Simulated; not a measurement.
# Ga_i (6-fold void) in Ga2O3 (R-3c), charge +2, part 2 of 2

Wanted: the geometry of Ga_i (6-fold void) at charge +2 in Ga2O3 (R-3c), and the states that it brings. We take a cell of 80 host atoms with 1 Ga put in.

Plane-wave PAW DFT, PBEsol; relaxation and single points of a defect supercell at fixed charge in a uniform background.

So far: Set-up; Relaxing the atoms, PBEsol.

### Step 3. Single point on the relaxed structure

Level of this step: plane-wave PAW DFT, PBEsol; single point of a charged defect supercell on the structure relaxed with PBEsol; PAW set soft_1.

The relaxed structure is kept and the sampling changed to a 2×2×2 shifted mesh. This run also reports how far each state near the gap is spread, and the spin density at the nuclei.

The sampling is now a 2×2×2 shifted mesh.

Input file qp2_M1.point/input.yaml:

```yaml
crystal:
  checkpoint: "../qp2_M1.relax.run"
  host: checkpoint
total_charge: 2
basis:
  ecutwfc: 420
  xc_grid: 2
hamiltonian:
  xc: pbesol
  pseudopotentials: { kind: paw, paw: { folder: soft_1 }, xc_functional: pbe }
kpoints:
  mp_grid: { grid: [2, 2, 2], shift: [0.5, 0.5, 0.5] }
magnetization:
  spin_polarized: true
  initial_magnetization: 1
  spin_locking: { lock_magnetization: hard }
scf:
  occupations: { method: fermi_dirac, width: 0.01 }
  max_iter: 80
output:
  forces: true
  eigenvalues: true
  charged_corrections:
    epsilon: [4.48, 4.48, 4.34]
    static_epsilon: [13.08, 13.08, 18.82]
    defect_position: [0.011448, 0.008816, 0.479736]
  eigenstates: { localisation: true }
  populations: true
  efg: {}
  band_densities: [{ bands: [v1, v1] }, { bands: [c1, c1] }]
  write_density: true
  write_potential: true
  volumetric_format: npy
checkpoint:
  read: "../qp2_M1.relax.run"
  write: "../qp2_M1.point.run"
  compress: false
  write_wavefunctions: false
  write_every: 100000
```

Command:

```sh
> dft run input.yaml --threads 4 --pin off --max-ram 15073MiB --backend cpu --events-out ev --progress --plain --runs-dir out
```

Numbers of over 12 decimals in the logs are rounded to 6 here.

What it wrote:

```text
[...]
crystal.checkpoint: the structure is that of <dir>, a `relax` run, at its step 6: its result, under pbesol at a charge of 2 e; 81 atoms read, 0 with a starting moment; crystal.structure_sha256 for this input is
[...]
Crystal: 81 atoms, lattice volume = 776.784 Å³
Basis set: ecut = 420 eV, 15215 PW (Γ), exchange–correlation on 144×144×144 points (8 copies of the dense FFT grid, shifted against one another)
Bands: 439, of which v1, the nominal top of the filled ones, is band 358 counted from 1 (357 counted from 0)
Symmetry: 1 space group operations
[...]
k-points: 4 of 8 (time reversal used)
[...]
Starting moments: Σ|m| = 1 μB on 81 of 81 sites; this step starts from the density that it was given
[...]
SCF iter   8: F=-150497.357927 eV  HF=-150497.357927 eV  |F-HF|=2.62e-10  |Δ(HF+E_count)|=   2.71e-9  Δρ=2.39e-7 (↑2.39e-7 ↓1.91e-7)  dr2=1.37e-9  dr2_m=4.94e-11  M=1.000 μB ∫|m|=1.113 μB  ethr=3.24e-12  ⟨swp⟩=6.0  Hψ=16530  notcnv=0
SCF 1 converged in 8 iterations: F = -150497.357927 eV  dr2 = 1.37e-9
[...]
SCF converged after 8 iterations
Stability checked in part: among states of this total moment the steps that led to this state did not find it unstable. No probe was made; neither looks for a lower state of another moment (fixed_total_moment; see scf.lower_state_search)
Magnetization: 1.0000 μB (358.0000 up, 357.0000 down)
Absolute magnetization: 1.0126 μB (∫|ρ↑−ρ↓|, with the PAW one-centre terms)
[...]
Per-site moments (μB) at R_I (Å): [(0.00376309, 0.787633), (0.00388461, 0.793584), (0.00513626, 0.788595), [... 78 left out ...]
Free energy (F): -150497.357927 eV
[...]
Internal energy: -150497.357927 eV  (E = F + TS)
E sigma→0 (E₀):  -150497.357927 eV
Fermi energy:    12.798117 (↑ 13.603111, ↓ 10.720525) eV
[...]
--- Forces (eV/Å), atoms counted from 1 ---
  atom   1  Ga     0.00958730    -0.00929561     0.00263732
  atom   2  Ga    -0.00364809    -0.01807118    -0.00321293
  [... 1 atom left out ...]
  atom   4  Ga    -0.00313336    -0.02436132    -0.01017382
  [... 1 atom left out ...]
  atom   6  O      0.05203328     0.03084885    -0.00242639
  [... 6 atoms left out ...]
  atom  13  Ga     0.00008169    -0.00068174    -0.00065396
  [... 14 atoms left out ...]
  atom  28  O      0.05596607    -0.03157548     0.00193079
  [... 8 atoms left out ...]
  atom  37  O     -0.00134489    -0.06308578    -0.00116345
  [... 11 atoms left out ...]
  atom  49  O     -0.00089881     0.06374607     0.00009553
  [... 5 atoms left out ...]
  atom  55  O     -0.05399256     0.03159306    -0.00404790
  [... 5 atoms left out ...]
  atom  61  Ga    -0.00258741    -0.00361781     0.00085654
  [... 18 atoms left out ...]
  atom  80  O     -0.05388050    -0.02819976     0.00196702
  atom  81  Ga     0.00234966     0.00128867     0.00012756
  max |Σ_I F_I| component: 1.58e-7 eV/Å
--- PAW observables at the nuclei: V_zz in 10²¹ V/m², potentials from the cell's mean, atoms counted from 1 ---
  [... 6 lines on atoms farther from the defect left out ...]
  atom   4  Ga V_zz =    +4.011564   η = 0.7828   by run symmetry: allowed
            electrostatic potential = -4134.961388 V   contact ρ = 191123.526153 e/Å³   contact ρ_s (e/Å³): all electrons +1.766750, valence +1.743933
  [... 2 lines on atoms farther from the defect left out ...]
  atom   6  O  V_zz =    -4.077227   η = 0.7038   by run symmetry: allowed
[...]
atom  13  Ga V_zz =    +1.097324   η = 0.0244   by run symmetry: allowed
[...]
atom  28  O  V_zz =    -4.077245   η = 0.7061   by run symmetry: allowed
[...]
atom  37  O  V_zz =    -4.069853   η = 0.7059   by run symmetry: allowed
[...]
atom  49  O  V_zz =    -4.070174   η = 0.7086   by run symmetry: allowed
[...]
atom  55  O  V_zz =    -4.083741   η = 0.7023   by run symmetry: allowed
[...]
atom  61  Ga V_zz =    +1.095435   η = 0.0104   by run symmetry: allowed
[...]
atom  80  O  V_zz =    -4.076648   η = 0.6985   by run symmetry: allowed
[...]
atom  81  Ga V_zz =    +0.205807   η = 0.1186   by run symmetry: allowed
[...]
F Makov-Payne    = n/a  (the rows are of the electrons' constant alone; dft place-levels tells what screens the charge)
[...]
--- Band table (eV; the first three rows and the last of 8) ---
[...]
[... further k-points left out ...]
--- Löwdin populations: 81 sites ---
  site symbol       q [e]    m [muB]
     0     Ga     11.9675     0.0133
     1     Ga     11.9636     0.0131
  [... 1 atom left out ...]
     3     Ga     11.9706     0.0169
  [... 1 atom left out ...]
     5      O      6.6281     0.0132
  [... 6 atoms left out ...]
    12     Ga     11.9897     0.0175
  [... 14 atoms left out ...]
    27      O      6.6281     0.0132
  [... 8 atoms left out ...]
    36      O      6.6280     0.0132
  [... 11 atoms left out ...]
    48      O      6.6281     0.0132
  [... 5 atoms left out ...]
    54      O      6.6281     0.0132
  [... 5 atoms left out ...]
    60     Ga     11.9897     0.0175
  [... 18 atoms left out ...]
    79      O      6.6281     0.0132
    80     Ga     12.0134     0.0125
  spilling = 0.002411 (of n_electrons = 715.000000)
--- Band densities, each state counted as filled ---
  window                                       electrons  max residual (eV)  cut levels
  bands: [v1, v1]                    1.000000 + 1.000000             5.4e-5           0
  bands: [c1, c1]                    1.000000 + 1.000000             6.0e-5           0
```

The job ended after 6.4 min (4 threads of Arm Neoverse V1, shared host; peak memory 6.5 GiB; 24 min of CPU time).

Under PBEsol at a 2×2×2 shifted mesh the largest force component on this structure is 0.06 eV/Å.

States next to the filling edge at the first k-point, on the run's own zero (eigenstates.tsv). The participation number counts the atoms that a state is spread over, of 81; bands count from 0.

| spin | band | energy (eV) | occupation | participation | largest share on | share |
| --- | --- | --- | --- | --- | --- | --- |
| down | 351 | 8.996 | 1.00 | 36.5 | O58 | 0.05 |
| down | 352 | 9.066 | 1.00 | 42.6 | O10 | 0.04 |
| down | 353 | 9.067 | 1.00 | 32.0 | O9 | 0.09 |
| down | 354 | 9.067 | 1.00 | 32.3 | O45 | 0.08 |
| down | 355 | 9.100 | 1.00 | 25.1 | O9 | 0.10 |
| down | 356 | 9.100 | 1.00 | 25.1 | O26 | 0.11 |
| down | 357 | 12.283 | 0.00 | 80.0 | Ga14 | 0.02 |
| down | 358 | 14.105 | 0.00 | 78.6 | Ga14 | 0.02 |
| down | 359 | 15.087 | 0.00 | 42.2 | Ga14 | 0.06 |
| down | 360 | 15.268 | 0.00 | 60.9 | Ga81 | 0.04 |
| down | 361 | 15.274 | 0.00 | 57.3 | Ga42 | 0.04 |
| up | 352 | 9.051 | 1.00 | 42.6 | O10 | 0.04 |
| up | 353 | 9.052 | 1.00 | 31.9 | O9 | 0.09 |
| up | 354 | 9.053 | 1.00 | 32.2 | O45 | 0.08 |
| up | 355 | 9.085 | 1.00 | 25.1 | O9 | 0.10 |
| up | 356 | 9.085 | 1.00 | 25.1 | O26 | 0.11 |
| up | 357 | 12.254 | 1.00 | 80.0 | Ga14 | 0.02 |
| up | 358 | 14.077 | 0.00 | 78.5 | Ga14 | 0.02 |
| up | 359 | 15.056 | 0.00 | 41.5 | Ga14 | 0.06 |
| up | 360 | 15.239 | 0.00 | 61.2 | Ga81 | 0.04 |
| up | 361 | 15.248 | 0.00 | 57.2 | Ga42 | 0.04 |
| up | 362 | 15.248 | 0.00 | 57.2 | Ga71 | 0.04 |

Löwdin populations of the atoms near the centre, and their excess over far atoms of the same element, which can also hold differences between inequivalent host sites (the log counts sites from 0):

```csv
atom,distance from the centre (Å),electrons,excess
Ga81,0.18,12.013,0.049
O6,1.84,6.628,-0.005
O49,1.86,6.628,-0.005
O28,1.97,6.628,-0.005
O55,1.99,6.628,-0.005
O37,2.09,6.628,-0.005
O80,2.11,6.628,-0.005
Ga13,2.43,11.990,0.025
```

The atoms' spheres hold 0.57 of the 1 μB, none over 0.02 μB.

Contact couplings A = (2/3) μ0 ge μB gN μN ρs / (2S h), for each element's most abundant magnetic isotope:

```csv
atom,isotope,distance from the centre (Å),contact spin density (e/Å³),A (MHz)
Ga14,69Ga,5.05,1.93,308.4
Ga62,69Ga,5.05,1.93,308.3
Ga61,69Ga,2.44,1.87,297.5
Ga13,69Ga,2.43,1.87,297.4
Ga22,69Ga,2.88,1.77,281.7
Ga4,69Ga,2.81,1.77,281.7
Ga54,69Ga,3.09,1.77,281.6
Ga42,69Ga,2.92,1.77,281.6
Ga34,69Ga,3.06,1.77,281.5
Ga72,69Ga,3.16,1.77,281.5
```

Spin density in the ab plane at fractional z = 0.480, through the centre, with atoms of Ga and O within 0.45 Å of it.

Ten even steps from '0' (-1.08 × 1e-2 e/Å³) to '9' (2.78 × 1e-2 e/Å³), each cell a mean:
```
223322223333333222222223333333
333332223333333322222223334443
322222222333333322222222333443
235422322223333223322222223333
337952232233233334542232233233
323553233245422323674233235423
333333233234432332344323234532
333332233322332333222222322332
233333333322222333332222222222
233333332222222333333222222222
233322332222222333332222222222
222222223333333333222223333332
222222222333333322222223333333
322222222333333322222222333333
322222222233333322222222333333
323322222222333323322333233333
325753232233233324543233222333
323674223234332323685333223323
332343223223332332355323323432
233322222322222333322222322332
233333322222222333333222233222
333333332222222333333322233333
333323333322222233333333223333
023222233333332222222233333332
```
Columns run along a (10.7 Å), rows up along b (10.7 Å). Atoms in or near the plane, at fractional coordinates: Ga at (0.43, 0.43), O at (0.12, 0.29), O at (0.38, 0.23), Ga at (0.43, 0.93), O at (0.12, 0.79), O at (0.37, 0.73), Ga at (0.93, 0.43), O at (0.63, 0.27), O at (0.62, 0.77), O at (0.88, 0.71), Ga at (0.00, 0.00).

Valence density in the ab plane at fractional z = 0.480, through the centre, with atoms of Ga and O within 0.45 Å of it. It is the smooth field of the valence electrons, not physical close to the nuclei.

Values in e/Å³, 13 rows by 16 columns, each cell a mean:
```
 6  1  0  0  0  1  2  1  0  0  0  0  0  1  1  1
 1  1  0  0  0  0  3  2  0  1  0  0  0  1  2  0
 1  5  3  0  0  1  1  0  1  4  3  0  0  1  1  0
 0  1  2  1  0  1  3  1  0  2  3  1  0  1  3  1
 0  0  0  0  0  0  0  0  0  0  0  0  0  0  1  1
 0  0  1  0  0  0  0  0  0  0  1  0  0  0  0  0
 0  0  0  0  0  0  1  0  0  0  0  0  0  0  1  0
 0  0  0  0  0  1  4  2  0  0  0  0  0  1  4  1
 1  3  2  0  0  1  1  1  1  2  1  0  0  0  1  1
 0  2  5  1  0  1  3  1  0  3  5  1  0  1  2  1
 0  0  1  0  0  0  1  1  0  0  1  1  0  0  1  1
 0  0  0  0  0  0  0  0  0  1  0  0  0  0  0  1
13  1  1  0  0  0  0  0  0  0  1  0  0  0  0  7
```
Columns run along a (10.7 Å), rows up along b (10.7 Å). Atoms in or near the plane, at fractional coordinates: Ga at (0.43, 0.43), O at (0.12, 0.29), O at (0.38, 0.23), Ga at (0.43, 0.93), O at (0.12, 0.79), O at (0.37, 0.73), Ga at (0.93, 0.43), O at (0.63, 0.27), O at (0.62, 0.77), O at (0.88, 0.71), Ga at (0.00, 0.00).

Electrostatic potential energy in the ab plane at fractional z = 0.480, through the centre, with atoms of Ga and O within 0.45 Å of it. With pseudopotentials it is smooth inside the atoms' cores, unlike the true potential.

Ten even steps from '0' (-25 eV) to '9' (16 eV), each cell a mean:
```
998688898667778999998888666767
676689999769986899999987677666
776789999867997789999998679867
841379999987676675699999867766
840007888855777750027999876667
883003888820278872002888820378
888645898861038887311789850038
876789999998668877777899996338
866668999999999866668999999999
976667899999999876667899999999
987666899999999987666899899999
999877888767899999877888767899
999999888668778999998888668778
899999999769986899999998769986
788999999877997789999999867997
652269999987676675589999987676
761004888854677761006889988877
885101788830158884001788863478
888644899873028888511689883138
887778999998668876788999998548
887667899999999866668999998877
677766889999999976667899998666
977777888899999987666899998689
997788888777899999877888888679
```
Columns run along a (10.7 Å; values clipped at the 3rd and 97th percentile), rows up along b (10.7 Å). Atoms in or near the plane, at fractional coordinates: Ga at (0.43, 0.43), O at (0.12, 0.29), O at (0.38, 0.23), Ga at (0.43, 0.93), O at (0.12, 0.79), O at (0.37, 0.73), Ga at (0.93, 0.43), O at (0.63, 0.27), O at (0.62, 0.77), O at (0.88, 0.71), Ga at (0.00, 0.00).

From the caveats of place-levels on the PBEsol run of this state at a 2×2×2 shifted mesh, each cut to its opening words:

- charge +2 (1 μB): it parts from the run at its places by a charge that spreads by about 3.3 Å along one vector (1.4 Å or more is wide), by its potential at epsilon [4.48, 4.48, [...]
- charge +2 (1 μB): a band-filling correction moves a carrier to the host's band edge, which changes its energy by -0.499 eV
- charge +2 (1 μB): its sublattices stand up to 0.0201 Å off the host's, which by the two runs' forces adds about -0.01 eV to its energy against the host's, and moves the band [...]
- charge +2 (1 μB): its displacements don't fall off away from the defect: farther atoms stand 0.039 Å off the host's places
- charge +2 (1 μB): its moments are held at its close (magnetization.spin_locking), by a field of 0.515 eV a Bohr magneton, and its energy and levels are of the state that this [...]

### Step 4. Outcome

```
charge                                                                 : +2
total moment                                                           : 1.00 μB, locked in the input
energy gained in the first finished relaxation of this state as set up : 8.44 eV, from the start as set up
largest displacement from the places given at the start                : 0.49 Å
neighbours of Ga81                                                     : O 1.97, O 1.97, O 1.97, O 1.97, O 1.97, O 1.97 Å
states at the filling edge                                             : highest filled above lowest empty
```

At charge +2 the cell relaxes by 8.44 eV from its start (a figure that depends in part on that start) in its first finished relaxation; after the last one (PBEsol) atoms stand up to 0.49 Å from the places given at the start. place-levels (PBEsol) holds charge +2 at 1 μB, and puts (+3/+2) at 2.71 eV (with band filling) (no change of the lowest state) and (+2/+1) at 2.70 eV (with band filling) (no change of the lowest state) above the valence top, with a gap of 2.70 eV. The energy fell by 8.438 eV from the randomly displaced start; against the sites as typed, Ga13 ends farthest off, by 0.49 Å, once the mean shift is taken out. Against a neutral run at the same places, place-levels reads the difference in charge as wide (3.32 Å where it is widest against the cell, wide from 1.43 Å); the carrier so read can be that of either run. Under PBEsol at a 2×2×2 shifted mesh, the highest filled level lies above the lowest empty one, over k-points or spin channels, under a smearing of 0.01 eV. Under PBEsol at a 2×2×2 shifted mesh, the place-levels run that reads this state adds a band-filling term of -0.50 eV, which it does where it finds carriers beyond a band edge of the host. Under PBEsol the spin or a carrier reads as spread out; as far as it is, those hyperfine couplings shrink as the cell grows and aren't those of a centre alone. Keep in mind: PBEsol makes the gap too small and tends to spread out bound carriers.

[Logs are printed without paths, hosts, clocks, repeated set-up lines and the standing remarks that a program may print on its own settings, such as how far it seeks lower states.]

[Hosts, paths, dates, database ids (printed as entryN), source tags and the programs' standing remarks are cut or masked in the printed files.]

[A defect's name tells the site on which it was built; relaxed atoms can leave that site.]

[For some hosts the program warned that the k-mesh of the response run may be too coarse for force constants and the static dielectric constant; such warnings are not shown here.]
